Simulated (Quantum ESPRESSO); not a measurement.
# VAu4: which magnetic order is lowest

A self-consistent run ends on one state, which hangs on the start. Several orders of VAu4 are started in Quantum ESPRESSO and their energies compared.

Method: LDA; plane waves with GBRV 1.5 LDA potentials, no spin-orbit coupling, in Quantum ESPRESSO 7.5.

## Step 1: Starting point

The structure is tetragonal, space group I4/m (No. 87). The conventional cell has a = 6.491 Å, b = 6.491 Å, c = 4.030 Å, α = 90.00°, β = 90.00°, γ = 90.00°. V has 12 Au at 2.86 to 2.90 Å nearest. Au has 9 Au at 2.83 to 2.98 Å and 3 V at 2.86 to 2.90 Å nearest. Farther neighbours are not listed.

The cell comes from Materials Project 2023-11-01, a database of computed structures, and need not be the stable phase.

## Step 2: Run 1 (ferro +)

The signs are those of the starting moments on the seeded atoms, the atoms that are given a moment.

pw.in reads:

```
&CONTROL
  calculation = 'scf'
  prefix = 'pwscf'
  outdir = './tmp'
  pseudo_dir = './pseudo'
  disk_io = 'nowf'
/
&SYSTEM
  ibrav = 0
  celldm(1) = 8
  nat = 5
  ntyp = 2
  ecutwfc = 40
  ecutrho = 280
  nbnd = 39
  occupations = 'smearing'
  smearing = 'fd'
  degauss = 0.00734986
  nspin = 2
  starting_magnetization(1) = 0.1154
  starting_magnetization(2) = 0
/
&ELECTRONS
  conv_thr = 1d-08
  electron_maxstep = 150
  mixing_beta = 0.3
/
ATOMIC_SPECIES
V      50.9415 v_lda_v1.4.uspp.F.UPF
Au    196.9666 au_lda_v1.uspp.F.UPF
CELL_PARAMETERS alat
  -0.7666442138452    0.7666442138452    0.4759813864059
   0.7666442138452   -0.7666442138452    0.4759813864059
   0.7666442138452    0.7666442138452   -0.4759813864059
ATOMIC_POSITIONS crystal
V       0.0000000000    0.0000000000    0.0000000000
Au      0.6034164200    0.2047435500    0.8081599700
Au      0.3965835800    0.7952564500    0.1918400300
Au      0.2047435500    0.3965835800    0.6013271300
Au      0.7952564500    0.6034164200    0.3986728700
K_POINTS automatic
8 8 8 0 0 0
```

Launch:

```sh
OMP_NUM_THREADS=1 mpirun -n 4 pw.x -nk 4 -in pw.in > pw.out
```

Log:

```text
Program PWSCF v.7.5 starts

     Message from routine setup:
     using ibrav=0 with symmetry is DISCOURAGED, use correct ibrav instead

     K-points division:     npool     =       4
     Subspace diagonalization in iterative solution of the eigenvalue problem:

     G-vector sticks info
     --------------------
     sticks:   dense  smooth     PW     G-vecs:    dense   smooth      PW
     Sum        1479     841    285                45353    19571    3949

     Using Slab Decomposition

     bravais-lattice index     =            0
     lattice parameter (alat)  =       8.0000  a.u.
     unit-cell volume          =     572.9380 (a.u.)^3
     number of atoms/cell      =            5
     number of atomic types    =            2
     number of electrons       =        57.00
     number of Kohn-Sham states=           39
     kinetic-energy cutoff     =      40.0000  Ry
     charge density cutoff     =     280.0000  Ry
     scf convergence threshold =      1.0E-08
     mixing beta               =       0.3000
     number of iterations used =            8  plain     mixing
     Exchange-correlation= SLA  PZ   NOGX NOGC
                           (   1   1   0   0   0   0   0)

     celldm(1)=   8.000000  celldm(2)=   0.000000  celldm(3)=   0.000000
     celldm(4)=   0.000000  celldm(5)=   0.000000  celldm(6)=   0.000000

     crystal axes: (cart. coord. in units of alat)
               a(1) = (  -0.766644   0.766644   0.475981 )
               a(2) = (   0.766644  -0.766644   0.475981 )
               a(3) = (   0.766644   0.766644  -0.475981 )

     reciprocal axes: (cart. coord. in units 2 pi/alat)
               b(1) = ( -0.000000  0.652193  1.050461 )
               b(2) = (  0.652193 -0.000000  1.050461 )
               b(3) = (  0.652193  0.652193  0.000000 )

     PseudoPot. # 1 for V  read from file:
     v_lda_v1.4.uspp.F.UPF
     Pseudo is Ultrasoft + core correction, Zval = 13.0
     Generated by new atomic code, or converted to UPF format
     Using radial grid of  853 points,  6 beta functions with:
                l(1) =   0
                l(2) =   0
                l(3) =   1
                l(4) =   1
                l(5) =   2
                l(6) =   2
     Q(r) pseudized with  8 coefficients,  rinner =    1.100   1.100   1.100
                                                       1.100   1.100

     PseudoPot. # 2 for Au read from file:
     au_lda_v1.uspp.F.UPF
     Pseudo is Ultrasoft + core correction, Zval = 11.0
     Generated by new atomic code, or converted to UPF format
     Using radial grid of  985 points,  7 beta functions with:
                l(1) =   0
                l(2) =   0
                l(3) =   1
                l(4) =   1
                l(5) =   2
                l(6) =   2
                l(7) =   3
     Q(r) pseudized with  6 coefficients,  rinner =    1.900   1.900   1.900
                                                       1.900   1.900   1.900
                                                       1.900

     atomic species   valence    mass     pseudopotential
     V                13.00    50.94150     V ( 1.00)
     Au               11.00   196.96660     Au( 1.00)

     Starting magnetic structure
     atomic species   magnetization
     V               0.115
     Au              0.000

      8 Sym. Ops., with inversion, found

   Cartesian axes

     site n.     atom                  positions (alat units)
         1        V      tau(   1) = (   0.0000000   0.0000000   0.0000000  )
         2        Au     tau(   2) = (   0.3139309   0.9252114  -0.0000000  )
         3        Au     tau(   3) = (   0.4527133  -0.1585672   0.4759814  )
         4        Au     tau(   4) = (   0.6080770   0.3139309  -0.0000000  )
         5        Au     tau(   5) = (   0.1585672   0.4527133   0.4759814  )

     number of k points=    78  Fermi-Dirac smearing, width (Ry)=  0.0073
                       cart. coord. in units 2pi/alat
        k(    1) = (   0.0000000   0.0000000   0.0000000), wk =   0.0019531
        k(    2) = (   0.0815241   0.0815241   0.0000000), wk =   0.0078125
        k(    3) = (   0.1630483   0.1630483   0.0000000), wk =   0.0078125
        k(    4) = (   0.2445724   0.2445724   0.0000000), wk =   0.0078125
        k(    5) = (  -0.3260965  -0.3260965   0.0000000), wk =   0.0039062
        [... 73 further k-points ...]

     Dense  grid:    45353 G-vectors     FFT dimensions: (  54,  54,  54)

     Smooth grid:    19571 G-vectors     FFT dimensions: (  40,  40,  40)

     Generating pointlists ...
     new r_m :   0.2788 (alat units)  2.2300 (a.u.) for type    1
     new r_m :   0.2761 (alat units)  2.2085 (a.u.) for type    2

     Initial potential from superposition of free atoms

     starting charge      56.9986, renormalised to      57.0000

     negative rho (up, down):  3.153E-04 2.495E-04
     Starting wfcs are   46 randomized atomic wfcs

     Self-consistent Calculation

     iteration #  1     ecut=    40.00 Ry     beta= 0.30
     Davidson diagonalization with overlap
     ethr =  1.00E-02,  avg # of iterations =  3.3

     negative rho (up, down):  7.163E-05 2.909E-04

     total energy              =    -603.65304408 Ry
     estimated scf accuracy    <       2.88511723 Ry

     total magnetization       =     2.03 Bohr mag/cell
     absolute magnetization    =     2.13 Bohr mag/cell

     iteration #  2     ecut=    40.00 Ry     beta= 0.30
     Davidson diagonalization with overlap
     ethr =  5.06E-03,  avg # of iterations =  2.1

     negative rho (up, down):  1.648E-04 3.576E-04

     total energy              =    -604.50281988 Ry
     estimated scf accuracy    <       5.56772627 Ry

     total magnetization       =     0.13 Bohr mag/cell
     absolute magnetization    =     0.15 Bohr mag/cell

     iteration #  3     ecut=    40.00 Ry     beta= 0.30
     Davidson diagonalization with overlap
     ethr =  5.06E-03,  avg # of iterations =  1.7

     negative rho (up, down):  1.746E-04 5.102E-04

     total energy              =    -604.57237371 Ry
     estimated scf accuracy    <       0.50506449 Ry

     total magnetization       =     1.17 Bohr mag/cell
     absolute magnetization    =     1.22 Bohr mag/cell

     [... further iterations left out ...]

     iteration # 13     ecut=    40.00 Ry     beta= 0.30
     Davidson diagonalization with overlap
     ethr =  2.64E-08,  avg # of iterations =  1.7

     negative rho (up, down):  0.000E+00 9.678E-04

     total energy              =    -604.73963700 Ry
     estimated scf accuracy    <       0.00000179 Ry

     total magnetization       =     1.82 Bohr mag/cell
     absolute magnetization    =     1.97 Bohr mag/cell

     iteration # 14     ecut=    40.00 Ry     beta= 0.30
     Davidson diagonalization with overlap
     ethr =  3.14E-09,  avg # of iterations =  2.1

     negative rho (up, down):  0.000E+00 9.674E-04

     total energy              =    -604.73963741 Ry
     estimated scf accuracy    <       0.00000012 Ry

     total magnetization       =     1.82 Bohr mag/cell
     absolute magnetization    =     1.97 Bohr mag/cell

     iteration # 15     ecut=    40.00 Ry     beta= 0.30
     Davidson diagonalization with overlap
     ethr =  2.14E-10,  avg # of iterations =  4.0

     negative rho (up, down):  0.000E+00 9.677E-04

     total energy              =    -604.73963745 Ry
     estimated scf accuracy    <       0.00000001 Ry

     total magnetization       =     1.82 Bohr mag/cell
     absolute magnetization    =     1.97 Bohr mag/cell

     iteration # 16     ecut=    40.00 Ry     beta= 0.30
     Davidson diagonalization with overlap
     ethr =  2.18E-11,  avg # of iterations =  3.0

     negative rho (up, down):  0.000E+00 9.678E-04

     Magnetic moment per site  (integrated on atomic sphere of radius R)
     atom   1 (R=0.279)  charge= 11.4961  magn=  1.6916
     atom   2 (R=0.276)  charge=  9.2458  magn=  0.0050
     atom   3 (R=0.276)  charge=  9.2458  magn=  0.0050
     atom   4 (R=0.276)  charge=  9.2458  magn=  0.0050
     atom   5 (R=0.276)  charge=  9.2458  magn=  0.0050

     End of self-consistent calculation

     Number of k-points >= 100: set verbosity='high' to print the bands.

     the Fermi energy is    15.0157 ev

!    total energy              =    -604.73963746 Ry
     estimated scf accuracy    <          1.4E-09 Ry
     smearing contrib. (-TS)   =      -0.01159456 Ry
     internal energy E=F+TS    =    -604.72804289 Ry

     The total energy is F=E-TS. E is the sum of the following terms:
     one-electron contribution =     -18.28363784 Ry
     hartree contribution      =      68.16441033 Ry
     xc contribution           =    -267.65225330 Ry
     ewald contribution        =    -386.95656208 Ry

     total magnetization       =     1.82 Bohr mag/cell
     absolute magnetization    =     1.97 Bohr mag/cell

     convergence has been achieved in  16 iterations

=------------------------------------------------------------------------------=
   JOB DONE.
=------------------------------------------------------------------------------=
```

The job ended after 1.8 min (4 MPI ranks of Arm Neoverse V2, shared host; peak memory 0.93 GiB; 7.2 min of CPU time).

Spin moment in the atom's sphere by atom:

```
atom  spin moment in the atom's sphere (μB)
  V1                                   1.69
 Au2                                   0.01
 Au3                                   0.01
 Au4                                   0.01
 Au5                                   0.01
```

Numbers from this step:

```yaml
smearing_term_ts: 0.1578 eV
magnetization: 1.818 μB
absolute_magnetization: 1.972 μB
final_state: ferromagnetic
```

## Step 3: Run 2 (antiferro q=(0,0,1/2) +−)

The cell is doubled to 10 atoms to hold this order. The wavevector q is in fractions of the reciprocal vectors of the crystal's primitive cell, as the cells of these inputs are built from it; moments change sign between cells as cos(2π q·R).

pw.in reads:

```
&CONTROL
  calculation = 'scf'
  prefix = 'pwscf'
  outdir = './tmp'
  pseudo_dir = './pseudo'
  disk_io = 'nowf'
/
&SYSTEM
  ibrav = 0
  celldm(1) = 8
  nat = 10
  ntyp = 3
  ecutwfc = 40
  ecutrho = 280
  nbnd = 72
  occupations = 'smearing'
  smearing = 'fd'
  degauss = 0.00734986
  nspin = 2
  starting_magnetization(1) = 0.1154
  starting_magnetization(2) = -0.1154
  starting_magnetization(3) = 0
/
&ELECTRONS
  conv_thr = 2d-08
  electron_maxstep = 150
  mixing_beta = 0.3
/
ATOMIC_SPECIES
V1     50.9415 v_lda_v1.4.uspp.F.UPF
V2     50.9415 v_lda_v1.4.uspp.F.UPF
Au    196.9666 au_lda_v1.uspp.F.UPF
CELL_PARAMETERS alat
  -0.7666442138452    0.7666442138452    0.4759813864059
   0.7666442138452   -0.7666442138452    0.4759813864059
   1.5332884276903    1.5332884276903   -0.9519627728117
ATOMIC_POSITIONS crystal
V1      0.0000000000    0.0000000000    0.0000000000
V2      0.0000000000    0.0000000000    0.5000000000
Au      0.6034164200    0.2047435500    0.4040799850
Au      0.6034164200    0.2047435500    0.9040799850
Au      0.3965835800    0.7952564500    0.0959200150
Au      0.3965835800    0.7952564500    0.5959200150
Au      0.2047435500    0.3965835800    0.3006635650
Au      0.2047435500    0.3965835800    0.8006635650
Au      0.7952564500    0.6034164200    0.1993364350
Au      0.7952564500    0.6034164200    0.6993364350
K_POINTS automatic
8 8 4 0 0 0
```

Log:

```text
[banner, memory and clock lines left out]
Program PWSCF v.7.5 starts

     Message from routine setup:
     using ibrav=0 with symmetry is DISCOURAGED, use correct ibrav instead

     bravais-lattice index     =            0
     lattice parameter (alat)  =       8.0000  a.u.
     unit-cell volume          =    1145.8760 (a.u.)^3
     number of atoms/cell      =           10
     number of atomic types    =            3
     number of electrons       =       114.00
     number of Kohn-Sham states=           72
     kinetic-energy cutoff     =      40.0000  Ry
     charge density cutoff     =     280.0000  Ry
     scf convergence threshold =      2.0E-08
     mixing beta               =       0.3000
     number of iterations used =            8  plain     mixing
     Exchange-correlation= SLA  PZ   NOGX NOGC
                           (   1   1   0   0   0   0   0)

     celldm(1)=   8.000000  celldm(2)=   0.000000  celldm(3)=   0.000000
     celldm(4)=   0.000000  celldm(5)=   0.000000  celldm(6)=   0.000000

     crystal axes: (cart. coord. in units of alat)
               a(1) = (  -0.766644   0.766644   0.475981 )
               a(2) = (   0.766644  -0.766644   0.475981 )
               a(3) = (   1.533288   1.533288  -0.951963 )

     reciprocal axes: (cart. coord. in units 2 pi/alat)
               b(1) = ( -0.000000  0.652193  1.050461 )
               b(2) = (  0.652193 -0.000000  1.050461 )
               b(3) = (  0.326097  0.326097  0.000000 )

     PseudoPot. # 1 for V  read from file:
     v_lda_v1.4.uspp.F.UPF
     Pseudo is Ultrasoft + core correction, Zval = 13.0

     PseudoPot. # 2 for V  read from file:
     v_lda_v1.4.uspp.F.UPF
     Pseudo is Ultrasoft + core correction, Zval = 13.0

     PseudoPot. # 3 for Au read from file:
     au_lda_v1.uspp.F.UPF
     Pseudo is Ultrasoft + core correction, Zval = 11.0

     atomic species   valence    mass     pseudopotential
     V1               13.00    50.94150     V ( 1.00)
     V2               13.00    50.94150     V ( 1.00)
     Au               11.00   196.96660     Au( 1.00)

     Starting magnetic structure
     atomic species   magnetization
     V1              0.115
     V2             -0.115
     Au              0.000

      4 Sym. Ops., with inversion, found

   Cartesian axes

     site n.     atom                  positions (alat units)
         1        V1     tau(   1) = (   0.0000000   0.0000000   0.0000000  )
         2        V2     tau(   2) = (   0.7666442   0.7666442  -0.4759814  )
         3        Au     tau(   3) = (   0.3139309   0.9252114   0.0000000  )
         4        Au     tau(   4) = (   1.0805751   1.6918556  -0.4759814  )
         5        Au     tau(   5) = (   0.4527133  -0.1585672   0.4759814  )
         6        Au     tau(   6) = (   1.2193575   0.6080770   0.0000000  )
         7        Au     tau(   7) = (   0.6080770   0.3139309   0.0000000  )
         8        Au     tau(   8) = (   1.3747212   1.0805751  -0.4759814  )
         9        Au     tau(   9) = (   0.1585672   0.4527133   0.4759814  )
        10        Au     tau(  10) = (   0.9252114   1.2193575   0.0000000  )

     number of k points=    78  Fermi-Dirac smearing, width (Ry)=  0.0073
                       cart. coord. in units 2pi/alat
        k(    1) = (   0.0000000   0.0000000   0.0000000), wk =   0.0039062
        k(    2) = (   0.0815241   0.0815241   0.0000000), wk =   0.0078125
        k(    3) = (  -0.1630483  -0.1630483   0.0000000), wk =   0.0039062
        k(    4) = (   0.0815241  -0.0000000   0.1313077), wk =   0.0156250
        k(    5) = (   0.1630483   0.0815241   0.1313077), wk =   0.0156250
        [... 73 further k-points ...]

     Dense  grid:    90703 G-vectors     FFT dimensions: (  54,  54, 108)

     Smooth grid:    39161 G-vectors     FFT dimensions: (  40,  40,  80)

     Generating pointlists ...
     new r_m :   0.2788 (alat units)  2.2300 (a.u.) for type    1
     new r_m :   0.2788 (alat units)  2.2300 (a.u.) for type    2
     new r_m :   0.2761 (alat units)  2.2085 (a.u.) for type    3

     Initial potential from superposition of free atoms

     starting charge     113.9972, renormalised to     114.0000

     negative rho (up, down):  5.648E-04 5.648E-04
     Starting wfcs are   92 randomized atomic wfcs

     Self-consistent Calculation

     iteration #  1     ecut=    40.00 Ry     beta= 0.30
     Davidson diagonalization with overlap
     ethr =  1.00E-02,  avg # of iterations =  2.1

     negative rho (up, down):  3.617E-04 3.617E-04

     total energy              =   -1207.36728042 Ry
     estimated scf accuracy    <       5.62965560 Ry

     total magnetization       =    -0.00 Bohr mag/cell
     absolute magnetization    =     4.52 Bohr mag/cell

     iteration #  2     ecut=    40.00 Ry     beta= 0.30
     Davidson diagonalization with overlap
     ethr =  4.94E-03,  avg # of iterations =  2.2

     negative rho (up, down):  5.212E-04 5.212E-04

     total energy              =   -1209.01892395 Ry
     estimated scf accuracy    <      10.89522961 Ry

     total magnetization       =    -0.00 Bohr mag/cell
     absolute magnetization    =     0.30 Bohr mag/cell

     [... further iterations left out ...]

     iteration # 18     ecut=    40.00 Ry     beta= 0.30
     Davidson diagonalization with overlap
     ethr =  3.73E-10,  avg # of iterations =  1.8

     negative rho (up, down):  1.081E-03 1.081E-03

     total energy              =   -1209.48343662 Ry
     estimated scf accuracy    <       0.00000005 Ry

     total magnetization       =    -0.00 Bohr mag/cell
     absolute magnetization    =     4.49 Bohr mag/cell

     iteration # 19     ecut=    40.00 Ry     beta= 0.30
     Davidson diagonalization with overlap
     ethr =  4.67E-11,  avg # of iterations =  2.0

     negative rho (up, down):  1.081E-03 1.081E-03

     Magnetic moment per site  (integrated on atomic sphere of radius R)
     atom   1 (R=0.279)  charge= 11.5031  magn=  1.8949
     atom   2 (R=0.279)  charge= 11.5031  magn= -1.8949
     atom   3 (R=0.276)  charge=  9.2470  magn= -0.0244
     atom   4 (R=0.276)  charge=  9.2469  magn=  0.0244
     atom   5 (R=0.276)  charge=  9.2469  magn=  0.0244
     atom   6 (R=0.276)  charge=  9.2470  magn= -0.0244
     atom   7 (R=0.276)  charge=  9.2465  magn= -0.0022
     atom   8 (R=0.276)  charge=  9.2465  magn=  0.0022
     atom   9 (R=0.276)  charge=  9.2465  magn=  0.0022
     atom  10 (R=0.276)  charge=  9.2465  magn= -0.0022

     End of self-consistent calculation

     Number of k-points >= 100: set verbosity='high' to print the bands.

     the Fermi energy is    15.0611 ev

!    total energy              =   -1209.48343664 Ry
     estimated scf accuracy    <          9.1E-09 Ry
     smearing contrib. (-TS)   =      -0.02215671 Ry
     internal energy E=F+TS    =   -1209.46127993 Ry

     The total energy is F=E-TS. E is the sum of the following terms:
     one-electron contribution =     -36.67750226 Ry
     hartree contribution      =     136.48777794 Ry
     xc contribution           =    -535.35843144 Ry
     ewald contribution        =    -773.91312417 Ry

     total magnetization       =    -0.00 Bohr mag/cell
     absolute magnetization    =     4.49 Bohr mag/cell

     convergence has been achieved in  19 iterations
```

It took 9.7 min on 4 MPI ranks; peak memory 1.9 GiB; 39 min of CPU time.

Spin moment in the atom's sphere by atom:

```
atom  spin moment in the atom's sphere (μB)
  V1                                   1.89
  V2                                  -1.89
 Au3                                  -0.02
 Au4                                   0.02
 Au5                                   0.02
 Au6                                  -0.02
 Au7                                   0.00
 Au8                                   0.00
 Au9                                   0.00
Au10                                   0.00
```

This step gave:

```yaml
smearing_term_ts: 0.3015 eV
magnetization: 0 μB
absolute_magnetization: 4.487 μB
final_state: antiferromagnetic
```

(Part 1 of 2 ends here.)

[Logs and program files are shortened in this print: banners, set-up blocks, solver, clock and traceback lines can be left out without a mark of their own.]

[Logs are printed without paths, hosts, clocks, repeated set-up lines and the standing remarks that a program may print on its own settings, such as how far it seeks lower states.]

[Hosts, paths, dates, database ids (printed as entryN), source tags and the programs' standing remarks are cut or masked in the printed files.]

[Where a cell is said to come from a database of computed structures, the database is the Materials Project.]
